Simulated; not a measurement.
# Collinear magnetic orders of EuSi3Rh, part 2 of 2

Does EuSi3Rh prefer parallel or opposed moments?

Plane-wave spin-polarised DFT; first run at PBEsol with U = 6 eV on Eu f; each input names its own settings.

So far, largest site moment (μB): step 2 (start 1: ferro +) 6.83; step 3 (start 2: antiferro q=(0,0,1/2) +−) 6.84.

### 4. Run 3 (antiferro q=(1/2,1/2,1/2) +−)

Level of this step: PBEsol with U = 6 eV on Eu f; plane-wave spin-polarised DFT, collinear, default PAW files, self-consistent single point.

The density is converged from the given moments; the state reached depends on that start.

The cell is doubled to 10 atoms to hold this order.

This run holds the same structure in another cell (a 5.770 → 11.540 Å, b 5.770 → 9.885 Å, c 11.540 → 4.211 Å, α 137.2 → 90.0°, β 137.2 → 68.6°, γ 62.1 → 31.1°).

input.yaml reads:

```yaml
crystal:
  lattice:
    - [-4.21082558, 4.21082558, 9.88495708]
    - [0.0, 0.0, 9.88495708]
    - [0.0, 4.21082558, 0.0]
  atoms:
    - { symbol: Eu, position: [0.0, 0.00259522, 0.0], spin: 7.0 }
    - { symbol: Eu, position: [0.5, 0.00259522, 0.0], spin: -7.0 }
    - { symbol: Si, position: [0.0, 0.41406473, 0.0] }
    - { symbol: Si, position: [0.5, 0.41406473, 0.0] }
    - { symbol: Si, position: [0.5, 0.76334815, 0.5] }
    - { symbol: Si, position: [0.0, 0.76334815, 0.5] }
    - { symbol: Si, position: [0.0, 0.26334815, 0.5] }
    - { symbol: Si, position: [0.5, 0.26334815, 0.5] }
    - { symbol: Rh, position: [0.0, 0.65464475, 0.0] }
    - { symbol: Rh, position: [0.5, 0.65464475, 0.0] }
magnetization:
  spin_polarized: true
kpoints:
  mp_grid: { grid: [6, 12, 12] }
hamiltonian:
  xc: pbesol
  hubbard: { sites: [{ species: Eu, l: f, u_eff: 6.0 }] }
scf:
  occupations: { method: fermi_dirac, width: 0.05 }
  lower_state_search: "off"
checkpoint:
  write: ground.run
  compress: false
  write_wavefunctions: false
  write_every: 100000
```

Command:

```console
$ dft run input.yaml --threads 4 --pin off --max-ram 8192MiB --backend cpu --events-out ev --progress --plain --runs-dir out
```

Numbers of over 12 decimals in the logs are rounded to 6 here.

Log:

```text
[...]
Free energy (F): -33742.221958 eV
[...]
Internal energy: -33742.195534 eV  (E = F + TS)
E sigma→0 (E₀):  -33742.208746 eV
Entropy (-TS):   -0.026424 eV (-2.642 meV/atom)
Fermi energy:    12.619942 eV
[...]
Occupation matrices written to <dir>
[key lines of the parts left out:]
SCF converged after 18 iterations
Magnetization: 0.0000 μB (46.0000 up, 46.0000 down)
```

Elapsed: 51 s, on 4 threads of Intel Xeon Platinum 8175M at 2.50GHz (Skylake/Cascade Lake), shared host; peak memory 1.9 GiB.

Site moment by atom:

```
atom  site moment (μB)
 Eu1              6.83
 Eu2             -6.83
 Si3              0.01
 Si4             -0.01
 Si5              0.01
 Si6             -0.01
 Si7              0.01
 Si8             -0.01
 Rh9              0.00
Rh10              0.00
```

The run ends antiferromagnetic, with moments up to 6.83 μB, 0.852 meV an atom below the first run in free energy.

### 5. Order 4, typed as antiferro q=(0,1/2,0) +−

The cell is doubled to 10 atoms to hold this order.

This run holds the same structure in another cell (a 11.540 → 5.770 Å, b 9.885 → 11.540 Å, c 4.211 → 5.770 Å, α 90.0 → 137.2°, β 68.6 → 137.2°, γ 31.1 → 62.1°).

input.yaml, the sections that differ from step 4:

```yaml
crystal:
  lattice:
    - [-2.10541279, 2.10541279, 4.94247854]
    - [4.21082558, -4.21082558, 9.88495708]
    - [2.10541279, 2.10541279, -4.94247854]
  atoms:
    - { symbol: Eu, position: [0.00259522, 0.00129761, 0.0], spin: 7.0 }
    - { symbol: Eu, position: [0.00259522, 0.50129761, 0.0], spin: -7.0 }
    - { symbol: Si, position: [0.41406473, 0.207032365, 0.0] }
    - { symbol: Si, position: [0.41406473, 0.707032365, 0.0] }
    - { symbol: Si, position: [0.26334815, 0.381674075, 0.5] }
    - { symbol: Si, position: [0.26334815, 0.881674075, 0.5] }
    - { symbol: Si, position: [0.76334815, 0.131674075, 0.5] }
    - { symbol: Si, position: [0.76334815, 0.631674075, 0.5] }
    - { symbol: Rh, position: [0.65464475, 0.327322375, 0.0] }
    - { symbol: Rh, position: [0.65464475, 0.827322375, 0.0] }
kpoints:
  mp_grid: { grid: [12, 6, 12] }
# magnetization, hamiltonian, scf, checkpoint: as in step 4
```

Log:

```text
[...]
Crystal: 10 atoms, lattice volume = 175.271 Å³
Basis set: ecut = 420 eV, 3389 PW (Γ)
Bands: 64, of which v1, the nominal top of the filled ones, is band 46 counted from 1 (45 counted from 0)
Symmetry: 2 space group operations
[...]
k-points: 242 of 864 (time reversal used)
[...]
Starting moments: Σ|m| = 14 μB on 2 of 10 sites
[...]
Free energy (F): -33742.213793 eV
[...]
Internal energy: -33742.186114 eV  (E = F + TS)
E sigma→0 (E₀):  -33742.199953 eV
Entropy (-TS):   -0.027679 eV (-2.768 meV/atom)
Fermi energy:    12.626819 eV
[...]
Occupation matrices written to <dir>
[key lines of the parts left out:]
SCF converged after 16 iterations
Magnetization: 0.0000 μB (46.0000 up, 46.0000 down)
```

Run time: 1.8 min. Hardware: 4 threads; peak memory 3.8 GiB.

The run ends antiferromagnetic, with moments up to 6.83 μB.

### 6. The states side by side

Lowest of the starts tried; no proof of the ground state. Ranking, by row:

```
                 typed order        final state  order kept  energy over the lowest (meV an atom)  energy (meV a magnetic atom)  largest moment (μB)  net moment (μB a cell)  atoms
antiferro q=(1/2,1/2,1/2) +-  antiferromagnetic         yes                                     0                             0                6.834                       0     10
    antiferro q=(0,0,1/2) +-  antiferromagnetic         yes                                 0.667                         3.336                6.838                       0     10
    antiferro q=(0,1/2,0) +-  antiferromagnetic         yes                                 0.817                         4.083                6.834                       0     10
                     ferro +      ferromagnetic         yes                                 0.852                         4.258                6.828                   6.934      5
```

### 7. What came out

- lowest state found: antiferromagnetic (typed antiferro q=(1/2,1/2,1/2) +−)
- largest site moment in that state: 6.83 μB
- net moment a cell in that state: 0 μB
- next state: antiferromagnetic, 3.34 meV a magnetic atom higher

What this shows: Of the runs that finished, the antiferromagnetic state from the start «antiferro q=(1/2,1/2,1/2) +−» lies lowest, with moments up to 6.83 μB, 3.3 meV a magnetic atom below the next, another antiferromagnetic state. The moments on Eu change by no more than 1 % between the orders, so they keep their size.

What this leaves open: Only free energies at a smearing of 0.05 eV are compared; with states at the Fermi level the differences shift at zero width. Only 4 distinct collinear end states were compared; further patterns, canted and longer-period orders are not in the ranking. The cell is a computed entry of a database, at its computed volume; whether it is the phase that this substance takes at low temperature was not checked, so the results belong to this structure alone. The program's own search for lower states was off in the run that this rests on. The 4f shell is half filled, so it carries no orbital moment to first order.

[Logs and program files are shortened in this print: banners, set-up blocks, solver, clock and traceback lines can be left out without a mark of their own.]

[Logs are printed without paths, hosts, clocks, repeated set-up lines and the standing remarks that a program may print on its own settings, such as how far it seeks lower states.]

[Hosts, paths, dates, database ids (printed as entryN), source tags and the programs' standing remarks are cut or masked in the printed files.]

[Where a cell is said to come from a database of computed structures, the database is the Materials Project.]
